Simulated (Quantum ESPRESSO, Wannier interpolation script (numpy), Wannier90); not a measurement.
# VN: intrinsic spin Hall effect, part 2 of 3

Aim: the intrinsic spin Hall conductivity of VN and its change with filling.

Quantum ESPRESSO and Wannier90; PBE, plane waves, spinors with spin–orbit coupling; Wannier interpolation.

So far. Step 2 (SCF on spinors): The run, held to time reversal, converged; its Fermi energy lies at 18.42 eV on this program's zero.

### Step 7. Check of the interpolation

Level of this step: PBE plane-wave DFT on spinors with spin-orbit coupling, PseudoDojo norm-conserving fully relativistic potentials; Wannier interpolation (Wannier90).

Before any sum the model is held against the path.

w.win

```
(the same file with)
geninterp = true
```

On the command line:

```bash
$ OMP_NUM_THREADS=1 postw90.x w > geninterp.out
```

Log:

```text
[excerpt: banners, tables of k-points and intermediate centres left out]
                                    SYSTEM
                                    ------
                              Lattice Vectors (Ang)
                    a_1     0.000000   2.064000   2.064000
                    a_2     2.064000   0.000000   2.064000
                    a_3     2.064000   2.064000   0.000000
                   Unit Cell Volume:      17.58568  (Ang^3)
                        Reciprocal-Space Vectors (Ang^-1)
                    b_1    -1.522089   1.522089   1.522089
                    b_2     1.522089  -1.522089   1.522089
                    b_3     1.522089   1.522089  -1.522089
 *----------------------------------------------------------------------------*
 |   Site       Fractional Coordinate          Cartesian Coordinate (Ang)     |
 +----------------------------------------------------------------------------+
 | v    1   0.00000   0.00000   0.00000   |    0.00000   0.00000   0.00000    |
 | n    1   0.50000   0.50000   0.50000   |    2.06400   2.06400   2.06400    |
 *----------------------------------------------------------------------------*
 *-------------------------------- POSTW90 -----------------------------------*
 |  Number of Wannier Functions               :                20             |
 |  Number of electrons per state             :                 1             |
 |  Scissor shift applied to conduction bands :             0.000             |
 |  Number of valence bands                   :       not defined             |
 |  Fermi energy (eV)                         :             0.000             |
 |  Output verbosity (1=low, 5=high)          :                 1             |
 |  Timing Level (1=low, 5=high)              :                 1             |
[... cut ...]
 |  Global interpolation k-points defined     :                 F             |
 *----------------------------------------------------------------------------*
 *----------------------------------------------------------------------------*
 *------------------------Generic Band Interpolation--------------------------*
 |  Compute Properties at given k-points      :                 T             |
 |  Calculate band gradients                  :                 F             |
 |  Write data into a single file             :                 T             |
 *----------------------------------------------------------------------------*
 *---------------------------------- K-MESH ----------------------------------*
 +----------------------------------------------------------------------------+
 |                    Distance to Nearest-Neighbour Shells                    |
 |                    ------------------------------------                    |
 |          Shell             Distance (Ang^-1)          Multiplicity         |
 |          -----             -----------------          ------------         |
 +----------------------------------------------------------------------------+
 | The b-vectors are chosen automatically                                     |
 | The following shells are used:                       1                     |
 +----------------------------------------------------------------------------+
 |                        Shell   # Nearest-Neighbours                        |
 |                        -----   --------------------                        |
 |                          1               8                                 |
 +----------------------------------------------------------------------------+
 | Completeness relation is fully satisfied [Eq. (B1), PRB 56, 12847 (1997)]  |
 +----------------------------------------------------------------------------+
 |                  b_k Vectors (Ang^-1) and Weights (Ang^2)                  |
 |                  ----------------------------------------                  |
 |            No.         b_k(x)      b_k(y)      b_k(z)        w_b           |
 |            ---        --------------------------------     --------        |
 +----------------------------------------------------------------------------+
 |                           b_k Directions (Ang^-1)                          |
 |                           -----------------------                          |
 |            No.           x           y           z                         |
 |            ---        --------------------------------                     |
 +----------------------------------------------------------------------------+
 Reading restart information from file w.chk :
 written on   at 23:59:34 ... done
 *---------------------------------------------------------------------------*
 |                      Generic Band Interpolation routines                  |
 *---------------------------------------------------------------------------*
 |                                All done.                                  |
 *---------------------------------------------------------------------------*
 *===========================================================================*
 *===========================================================================*
 All done: postw90 exiting
```

Wannier model against the run's bands. The electronic bands at the labelled points (eV, zero at the Fermi level; # counts the bands kept):

```
  point     #7     #8     #9    #10    #11    #12    #15    #16
      Γ  -1.48  -1.48  -1.48  -1.48  -1.44  -1.44  -0.40  -0.40
halfway  -2.71  -2.71   0.07   0.07   1.01   1.01   2.90   2.90
      X  -3.58  -3.58   0.57   0.57   1.25   1.25   2.73   2.73
halfway  -2.41  -2.41   1.17   1.17   1.29   1.29   2.77   2.77
      U  -1.11  -1.11   0.91   0.91   1.35   1.35   2.90   2.90
halfway   0.13   0.13   0.23   0.23   1.30   1.30   3.34   3.34
      K  -1.11  -1.11   0.91   0.91   1.35   1.35   2.90   2.90
halfway  -0.57  -0.57   0.49   0.49   0.57   0.57   4.36   4.36
      Γ  -1.48  -1.48  -1.48  -1.48  -1.44  -1.44  -0.40  -0.40
halfway  -0.44  -0.44  -0.43  -0.43   0.04   0.04   2.91   2.91
      L   0.65   0.65   0.65   0.65   1.51   1.51   5.03   5.03
```

The same for DFT:

```
point     #7     #8     #9    #10    #11    #12    #15    #16
    Γ  -1.48  -1.48  -1.48  -1.48  -1.44  -1.44  -0.40  -0.40
    X  -3.58  -3.58   0.57   0.57   1.25   1.25   2.73   2.73
    U  -1.11  -1.11   0.91   0.91   1.35   1.35   2.86   2.86
    K  -1.11  -1.11   0.91   0.91   1.35   1.35   2.86   2.86
    Γ  -1.48  -1.48  -1.48  -1.48  -1.44  -1.44  -0.40  -0.40
    L   0.65   0.65   0.65   0.65   1.51   1.51   5.03   5.03
```

Read from the output:

```yaml
miss_along_the_path_near_the_fermi_energy_r_m_s: 0.0052 eV
miss_along_the_path_near_the_fermi_energy_largest: 0.0345 eV
```

### Step 8. Sums over the zone

The spin Berry curvature peaks sharply where spin–orbit coupling splits states near the Fermi energy, so the sum is repeated on finer meshes, and a temperature smooths the occupation step.

A script takes Wannier90's subspace and gauge as they are, with no iterations of its own, and reads the exact spin matrices. Pairs of states closer than 0.02 eV are damped in the spin and orbital sums (the key broadening serves the optics alone). Meshes are rounded to multiples of the Wannier mesh, and the results are averaged over the point group, which imposes its zeros and equalities. 

berry.in

```
seed = w
model = wannier90
reduce_mesh = true
fermi_energy = 18.41702
temperature = 300
threads = 4
electrons = 10
meshes = 42 42 42  90 90 90  132 132 132
outer_window = 0.35 42.61
frozen_window = 0.35 21.42
broadening = 0.05
```

On the command line:

```bash
$ python berry.py berry.in
```

Log:

```text
Wannier interpolation of Berry-phase quantities

 bands 32, functions 20, k-points 216 (6 6 6), neighbours 8
 states in the outer window: 26 to 30; frozen: 14 to 18
 subspace: Omega_I = 14.5860 A^2 [...]; least singular value of the projections 2.18e-01; [...]; share on the trial orbitals 0.9974
 total spread 17.0938 A^2
   n      centre (A)                     spread (A^2)
   1    0.0000    0.0000    0.0000     2.1065
   2    0.0000    0.0000    0.0000     2.1065
   3    0.0000    0.0000    0.0000     0.5584
   4    0.0000    0.0000    0.0000     0.5584
   5    0.0000    0.0000    0.0000     0.7638
   6    0.0000    0.0000    0.0000     0.7638
[...]
sums are averaged over 96 operations of the point group (48 with time reversal)
 Fermi level of the model for 10 electrons at 300 K: 18.4759 eV (+59 meV from the typed one)
 model ready after 5 s

 anomalous Hall conductivity at the Fermi level (S/cm)
   mesh            T = 0: yz          zx          xy    |  T: yz          zx          xy       seconds   points summed
   42   42   42          0.0         0.0         0.0  |         0.0         0.0         0.0      16.1     74088
   90   90   90          0.0         0.0         0.0  |         0.0         0.0         0.0       5.7     25920
  132  132  132          0.0         0.0         0.0  |         0.0         0.0         0.0      15.3     70848
 mesh 42 42 42: spin Hall z:xy x:yz y:zx     -52.6     -52.6     -52.6; orbital      57.4      57.4      57.4; Nernst   0.000   0.000   0.000
 mesh 90 90 90: spin Hall z:xy x:yz y:zx     -44.5     -44.5     -44.5; orbital      54.0      54.0      54.0; Nernst   0.000   0.000   0.000
 mesh 132 132 132: spin Hall z:xy x:yz y:zx     -47.7     -47.7     -47.7; orbital      54.5      54.5      54.5; Nernst   0.000   0.000   0.000
 largest part removed by the averaging on the shifted mesh 42 42 42 (noise of model and mesh): ahc 0, shc 1, ohc 47

 at the Fermi level, T = 300 K: states below 10.000, density of states 1.711 /eV a cell
[...]
plasma energies xx yy zz (eV):    7.671    7.671    7.671
[...]
spin Hall conductivity ((hbar/e) S/cm); rows current, columns field
   x         0.0        0.0        0.0
             0.0        0.0      -47.7
             0.0       47.7        0.0
   y         0.0        0.0       47.7
             0.0        0.0        0.0
           -47.7        0.0        0.0
   z         0.0      -47.7        0.0
            47.7        0.0        0.0
             0.0        0.0        0.0
 orbital (atom-centred) Hall conductivity ((hbar/e) S/cm); rows current, columns field
   x         0.0        0.0        0.0
             0.0        0.0       54.5
             0.0      -54.5        0.0
   y         0.0        0.0      -54.5
             0.0        0.0        0.0
            54.5        0.0        0.0
   z         0.0       54.5        0.0
           -54.5        0.0        0.0
             0.0        0.0        0.0
[...]
done after 42 s
```

Run time: 42 s. Hardware: 4 threads; peak memory 0.35 GiB.

Counting electrons on the dense mesh moves the Fermi energy by +59 meV from the typed one; the mesh and smearing of the self-consistent run and the miss of the model all enter. All sums of the script use the moved value.

The model follows the run's bands within 1.5 eV of the Fermi energy to 5.2 meV r.m.s. and 34 meV at worst, inside the 50 and 400 meV that were set as limits.

On the meshes from coarse to fine the spin Hall component z:xy at 300 K reads -53, -44 and -48 (hbar/e) S/cm. The last step changes it by about 7 %.

T = 300 K, mesh [132, 132, 132]. The spin Hall conductivity, z:xy = x:yz = y:zx by shift of the Fermi energy, zero at the neutral filling:

```
shift of the Fermi energy (eV)  spin Hall conductivity, z:xy = x:yz = y:zx ((hbar/e) S/cm)
                         -1.50                                                        12.3
                         -1.35                                                        17.4
                         -1.20                                                        -3.1
                         -1.05                                                       -20.2
                         -0.95                                                       -26.7
                         -0.80                                                       -35.3
                         -0.65                                                       -40.1
                         -0.50                                                         -44
                         -0.35                                                       -49.8
                         -0.20                                                       -52.7
                         -0.05                                                       -48.6
                          0.00                                                       -47.7
                          0.05                                                       -47.2
                          0.20                                                       -79.6
                          0.35                                                       -97.8
                          0.50                                                       -96.4
                          0.65                                                       -85.8
                          0.80                                                        -112
                          0.95                                                       -95.1
                          1.05                                                       -45.6
                          1.20                                                           2
                          1.35                                                        -187
                          1.50                                                       -44.1
```

(Continued in part 3 of 3.)

[Logs and program files are shortened in this print: banners, set-up blocks, solver, clock and traceback lines can be left out without a mark of their own.]

[Logs are printed without paths, hosts, clocks, repeated set-up lines and the standing remarks that a program may print on its own settings, such as how far it seeks lower states.]

[Hosts, paths, dates, database ids (printed as entryN), source tags and the programs' standing remarks are cut or masked in the printed files.]

[Where a cell is said to come from a database of computed structures, the database is the Materials Project.]

[Lattice constants of own cells that a recipe calls measured were typed without a cited source.]

[This study's Quantum ESPRESSO runs used version 7.5.]
